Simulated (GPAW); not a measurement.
## CuBiSeO (P4/nmm): changed settings of a GW run in GPAW

What do changed inputs do to GW on CuBiSeO (P4/nmm)?

Program: GPAW 26.7.0. Level of theory: LDA and many-body steps on it, plane waves. Results are calculated unless marked as measured.

## Step 1: The starting structure

The structure is tetragonal, space group P4/nmm (No. 129). The conventional cell has a = 3.950 Å, b = 3.950 Å, c = 9.068 Å, α = 90.00°, β = 90.00°, γ = 90.00°. Cu has 4 Se at 2.52 Å and 4 Cu at 2.79 Å nearest. Bi has 4 O at 2.35 Å and 4 Se at 3.27 Å nearest. Nearest to Se lie 4 Cu at 2.52 Å and 4 Bi at 3.27 Å. O has 4 Bi at 2.35 Å nearest. Farther neighbours and most contacts between anions are not listed.

As a file:

```xyz
8
Lattice="3.9497 0.0000 0.0000 0.0000 3.9497 0.0000 0.0000 0.0000 9.0675" Properties=species:S:1:pos:R:3 pbc="T T T"
Cu    0.0000    0.0000    4.5338
Cu    1.9749    1.9749    4.5338
Bi    0.0000    1.9749    7.7997
Bi    1.9749    0.0000    1.2678
Se    1.9749    0.0000    6.1008
Se    0.0000    1.9749    2.9667
O     1.9749    1.9749    0.0000
O     0.0000    0.0000    0.0000
```

The cell and positions are those that the Materials Project relaxed with its own functionals (PBE, PBE+U or r2SCAN), kept fixed. Spin-orbit coupling is left out unless a step names it.

## Step 2: Base

This step: GPAW 26.7.0; G0W0 on LDA, plane waves, PAW.

Now the one-shot GW correction: screening in the RPA, then the self-energy of the levels asked for.

run.py reads:

```python
import json
import numpy as np
from gpaw.mpi import world
from gpaw.response.g0w0 import G0W0

gw = G0W0('full.gpw',
    filename='gw',
    kpts=[0, 1, 3],
    bands=(36, 40),
    ecut=100,
    nbands=321,
    integrate_gamma='WS',
    mpa={'npoles': 4, 'wrange': [0, 40], 'varpi': 20.0, 'eta0': 0.01, 'eta_rest': 1.0, 'alpha': 1})
gw.calculate()
res = {mode: {k: v for k, v in r.items() if k != 'sigma_eskwn'}
       for mode, r in gw.all_results.items()}

if world.rank == 0:
    with open('result.json', 'w') as f:
        json.dump(res, f, default=lambda x: x.tolist())
```

Run with:

```
$ mpirun -n 4 gpaw python run.py
```

Numbers of over 12 decimals in the logs are rounded to 6 here.

What it wrote:

```text
Using integrator: PointIntegrator
FrequencyGridDescriptor(from 0.000+0.010j to 40.000+20.000j eV, 8 points)
Nonperiodic BCs:  [False False False]
Using integrator: PointIntegrator
FrequencyGridDescriptor(from 0.000+0.010j to 40.000+20.000j eV, 8 points)
Nonperiodic BCs:  [False False False]
  ___  _ _ _
 |   || | | |
 | | || | | |
 |__ ||_____|
 |___|

BZ k-points: Symmetries present (total): 8

  [... matrices ...]
32 k-points: 4 x 4 x 2 Monkhorst-Pack grid + [1/8,1/8,1/4]
12 k-points in the irreducible part of the Brillouin zone
       k-points in crystal coordinates                weights
   0:     0.00000000    0.00000000    0.00000000          1/32
   1:     0.00000000    0.00000000    0.50000000          1/32
   2:     0.25000000    0.00000000    0.00000000          4/32
   3:     0.25000000    0.00000000    0.50000000          4/32
   4:     0.25000000    0.25000000    0.00000000          4/32
   5:     0.25000000    0.25000000    0.50000000          4/32
   6:     0.50000000    0.00000000    0.00000000          2/32
   7:     0.50000000    0.00000000    0.50000000          2/32
   8:     0.50000000    0.25000000    0.00000000          4/32
   9:     0.50000000    0.25000000    0.50000000          4/32
          ...
  11:     0.50000000    0.50000000    0.50000000          1/32

Distributing spins, k-points and bands (1 x 3 x 4) over 4 processes
Number of blocks: 1

Quasi particle states:
k-points (IBZ indices): [0, 1, 3]
Band range: (36, 40)
  [... matrices ...]
Computational parameters:
Plane wave cut-off: 100 eV
Number of bands: 321
Coulomb cutoff: None
Broadening: 0.1 eV

fxc modes: GW
Kernel: RPA
Using multipole approximation:
  Number of poles: 4
  Energy range: Re(E[-1]) = 1.470 Hartree
  Imaginary range: Im(E[-1]) = 0.735 Hartree
  Imaginary shift: Im(E[1]) = 0.037 Hartree
  Imaginary Origin shift: Im(E[0])= 0.000 Hartree
Summing all q:

Calculating screened Coulomb potential
No Coulomb truncation
FrequencyGridDescriptor(from 0.000+0.010j to 40.000+20.000j eV, 8 points)
Removing empty qpoint cache files...

Calculating chi0 body with:
    Ground state adapter containing:
    Number of spins: 1
    Number of kpoints: 32
    Number of irreducible kpoints: 12
    Number of completely occupied states: 38
    Number of partially occupied states: 38
    Occupied states memory: 18.03515625 M / cpu

    Linear response parametrization:
    q_c: [0.0, 0.0, 0.0]
    Number of frequency points: 8
    Planewave cutoff: 100.0
    Number of bands: 321
    Number of planewaves: 331
    Broadening (eta): 1e-06
    comm.size: 4
    kncomm.size: 4
    blockcomm.size: 1

    Memory estimate of potentially large arrays:
        chi0_wGG: 13.374146 M / cpu
Integrating chi0 body.

Symmetries of q_c:
    Direct symmetries (Uq -> q): 8
    Indirect symmetries (TUq -> q): 8
In total 16 allowed symmetries.

  [... matrices ...]
12 groups of equivalent kpoints. 62.5% reduction.

Integral kind: response function
Integrating chi0 head and wings.

Symmetries of q_c:
    Direct symmetries (Uq -> q): 8
    Indirect symmetries (TUq -> q): 8
In total 16 allowed symmetries.

  [... matrices ...]
12 groups of equivalent kpoints. 62.5% reduction.

Integral kind: response function wings

Calculating chi0 body with:
    Ground state adapter containing:
    Number of spins: 1
    Number of kpoints: 32
    Number of irreducible kpoints: 12
    Number of completely occupied states: 38
    Number of partially occupied states: 38
    Occupied states memory: 18.03515625 M / cpu

    Linear response parametrization:
[... the further q-points ...]

Results:
f:      Occupation numbers
eps:     KS-eigenvalues [eV]
vxc:     KS vxc [eV]
exx:     Exact exchange [eV]
sigma:   Self-energies [eV]
dsigma:  Self-energy derivatives
Z:       Renormalization factors
qp:      QP-energies [eV]

k-point 0 (0): (0.000, 0.000, 0.000)                GW
band       f     eps     vxc     exx   sigma  dsigma       Z      qp
                                                                   GW
  36   1.000   6.867 -25.246 -29.460   4.264  -0.395   0.717   6.903
  37   1.000   6.867 -25.246 -29.460   4.264  -0.395   0.717   6.903
  38   0.000   7.473 -15.596 -11.773  -3.098  -0.273   0.786   8.042
  39   0.000   8.106 -14.825 -10.802  -3.264  -0.276   0.784   8.701

k-point 1 (1): (0.000, 0.000, 0.500)                GW
band       f     eps     vxc     exx   sigma  dsigma       Z      qp
                                                                   GW
  36   1.000   7.202 -26.128 -30.462   4.358  -0.393   0.718   7.219
  37   1.000   7.202 -26.128 -30.462   4.358  -0.393   0.718   7.219
[...]
k-point 2 (3): (0.250, 0.000, 0.500)                GW
band       f     eps     vxc     exx   sigma  dsigma       Z      qp
                                                                   GW
[...]
37   1.000   7.243 -26.068 -30.397   4.339  -0.391   0.719   7.249
  38   0.000   8.769 -15.525 -11.275  -3.390  -0.291   0.775   9.435
  39   0.000   9.050 -17.641 -13.607  -3.125  -0.306   0.766   9.747
```

Wall time 7.1 min (4 MPI ranks of AMD EPYC 9R45, shared host); peak memory 3 GiB; 28 min of CPU time.

Numbers from this step:

```yaml
g0w0_gap_on_the_points_computed: 0.7928 eV
least_direct_g0w0_gap_on_the_computed_points: 0.8281 eV
z_at_the_valence_top: 0.7187
z_at_the_conduction_bottom: 0.7857
starting_gap_on_the_mesh: 0.1333 eV
k_of_the_valence_top: 0.25, 0, 0.5
k_of_the_conduction_bottom: 0, 0, 0
```

The gap on the mesh goes from 0.13 eV to 0.79 eV, a correction of +0.66 eV.

## Step 3: Number of poles

Changes to run.py since step 2:

```diff
@@ -12,3 +12,3 @@
     integrate_gamma='WS',
-    mpa={'npoles': 4, 'wrange': [0, 40], 'varpi': 20.0, 'eta0': 0.01, 'eta_rest': 1.0, 'alpha': 1})
+    mpa={'npoles': 6, 'wrange': [0, 60], 'varpi': 20.0, 'eta0': 0.01, 'eta_rest': 1.0, 'alpha': 1})
 gw.calculate()
```

Run with:

```
$ mpirun -n 4 gpaw python run.py
```

What it wrote:

```text
Using integrator: PointIntegrator
FrequencyGridDescriptor(from 0.000+0.010j to 60.000+20.000j eV, 12 points)
Nonperiodic BCs:  [False False False]
Using integrator: PointIntegrator
FrequencyGridDescriptor(from 0.000+0.010j to 60.000+20.000j eV, 12 points)
Nonperiodic BCs:  [False False False]
  ___  _ _ _
 |   || | | |
 | | || | | |
 |__ ||_____|
 |___|

BZ k-points: Symmetries present (total): 8

  [... matrices ...]
32 k-points: 4 x 4 x 2 Monkhorst-Pack grid + [1/8,1/8,1/4]
12 k-points in the irreducible part of the Brillouin zone
       k-points in crystal coordinates                weights
   0:     0.00000000    0.00000000    0.00000000          1/32
   1:     0.00000000    0.00000000    0.50000000          1/32
   2:     0.25000000    0.00000000    0.00000000          4/32
[...]
9:     0.50000000    0.25000000    0.50000000          4/32
          ...
  11:     0.50000000    0.50000000    0.50000000          1/32

Distributing spins, k-points and bands (1 x 3 x 4) over 4 processes
Number of blocks: 1

Quasi particle states:
k-points (IBZ indices): [0, 1, 3]
Band range: (36, 40)
  [... matrices ...]
Computational parameters:
Plane wave cut-off: 100 eV
Number of bands: 321
Coulomb cutoff: None
Broadening: 0.1 eV

fxc modes: GW
Kernel: RPA
Using multipole approximation:
  Number of poles: 6
  Energy range: Re(E[-1]) = 2.205 Hartree
  Imaginary range: Im(E[-1]) = 0.735 Hartree
  Imaginary shift: Im(E[1]) = 0.037 Hartree
  Imaginary Origin shift: Im(E[0])= 0.000 Hartree
Summing all q:

Calculating screened Coulomb potential
No Coulomb truncation
FrequencyGridDescriptor(from 0.000+0.010j to 60.000+20.000j eV, 12 points)
Removing empty qpoint cache files...

Calculating chi0 body with:
    Ground state adapter containing:
    Number of spins: 1
[...]
chi0_wGG: 20.061218 M / cpu
Integrating chi0 body.

Symmetries of q_c:
    Direct symmetries (Uq -> q): 8
    Indirect symmetries (TUq -> q): 8
In total 16 allowed symmetries.

  [... matrices ...]
12 groups of equivalent kpoints. 62.5% reduction.

Integral kind: response function
Integrating chi0 head and wings.

Symmetries of q_c:
    Direct symmetries (Uq -> q): 8
    Indirect symmetries (TUq -> q): 8
In total 16 allowed symmetries.

  [... matrices ...]
12 groups of equivalent kpoints. 62.5% reduction.

Integral kind: response function wings

Calculating chi0 body with:
    Ground state adapter containing:
    Number of spins: 1
    Number of kpoints: 32
    Number of irreducible kpoints: 12
    Number of completely occupied states: 38
    Number of partially occupied states: 38
    Occupied states memory: 18.03515625 M / cpu

    Linear response parametrization:
[... the further q-points ...]

Results:
f:      Occupation numbers
eps:     KS-eigenvalues [eV]
vxc:     KS vxc [eV]
exx:     Exact exchange [eV]
sigma:   Self-energies [eV]
dsigma:  Self-energy derivatives
Z:       Renormalization factors
qp:      QP-energies [eV]

k-point 0 (0): (0.000, 0.000, 0.000)                GW
band       f     eps     vxc     exx   sigma  dsigma       Z      qp
                                                                   GW
  36   1.000   6.867 -25.246 -29.460   4.257  -0.424   0.702   6.897
  37   1.000   6.867 -25.246 -29.460   4.257  -0.424   0.702   6.897
  38   0.000   7.473 -15.596 -11.773  -3.099  -0.297   0.771   8.030
[...]
k-point 1 (1): (0.000, 0.000, 0.500)                GW
band       f     eps     vxc     exx   sigma  dsigma       Z      qp
                                                                   GW
[...]
k-point 2 (3): (0.250, 0.000, 0.500)                GW
band       f     eps     vxc     exx   sigma  dsigma       Z      qp
                                                                   GW
[...]
38   0.000   8.769 -15.525 -11.275  -3.391  -0.316   0.760   9.422
  39   0.000   9.050 -17.641 -13.607  -3.137  -0.331   0.752   9.725
```

Run time: 10 min. Hardware: 4 MPI ranks; peak memory 3.4 GiB.

This step gave:

```yaml
g0w0_gap_on_the_points_computed: 0.7851 eV
least_direct_g0w0_gap_on_the_computed_points: 0.8192 eV
z_at_the_valence_top: 0.7044
z_at_the_conduction_bottom: 0.7709
starting_gap_on_the_mesh: 0.1333 eV
k_of_the_valence_top: 0.25, 0, 0.5
k_of_the_conduction_bottom: 0, 0, 0
```

Against G0W0 in GPAW (4×4×2 mesh, 321 bands, screening to 100 eV, multipole), the gap moves by −0.008 eV.

## Step 4: The runs together

Times are wall times on 4 MPI ranks of AMD EPYC 9R45, shared host, good to a factor of about two.

```
            run   mesh  bands  screening cutoff (eV)  DFT gap (eV)  gap on the mesh (eV)  direct (eV)     time
           base  4×4×2    321                    100         0.133                 0.793        0.828  7.1 min
number of poles  4×4×2    321                    100         0.133                 0.785        0.819   10 min
```

## Step 5: Summary of results

```
base            : 0.793 eV
number of poles : 0.785 eV
known limits    : not at the basis limit; model gap, bands may invert with spin-orbit coupling; d shell near the gap, gap tends to lie low; no spin-orbit coupling; coarse k mesh
```

Number of poles: −0.008 eV against base. Bands and cutoff are finite, so the gap is not at the basis limit. The miss can reach some tenths of an eV and take either sign; the mesh is an error of its own. These stock PAW sets were not made for GW; the filled d or f shell of Se lies in the frozen core, which bears on start and correction. In the G0W0 runs levels were corrected at 3 k points alone, so a gap called «on the mesh» is the least over those, and an edge elsewhere would be missed. The 4×4×2 mesh is coarse for this cell, which bears on the long-range parts of exchange and screening. Where an edge is built on 6p states of lead, bismuth or thallium, scalar-relativistic gaps usually stand too wide, by a few tenths to over one eV. With atoms this heavy and so narrow a gap, spin-orbit coupling can invert the bands. These scalar-relativistic gaps are then model values, not to be set against experiment, and a spin-orbit change taken from DFT can't simply be added. A d shell, filled or nearly so, lies near the gap. One-shot GW converges very slowly in bands there, not always from below, and on a semilocal start the gap tends to come out low; starts rich in exact exchange can overshoot instead.

[Paths, hosts, dates, memory and timing lines, banners, echoed tables and standing remarks are left out of the program output.]

[Logs are printed without paths, hosts, clocks, repeated set-up lines and the standing remarks that a program may print on its own settings, such as how far it seeks lower states.]

[Runs of the session that timed out or met a known fault of the program may be left out.]

[Hosts, paths, dates, database ids (printed as entryN), source tags and the programs' standing remarks are cut or masked in the printed files.]
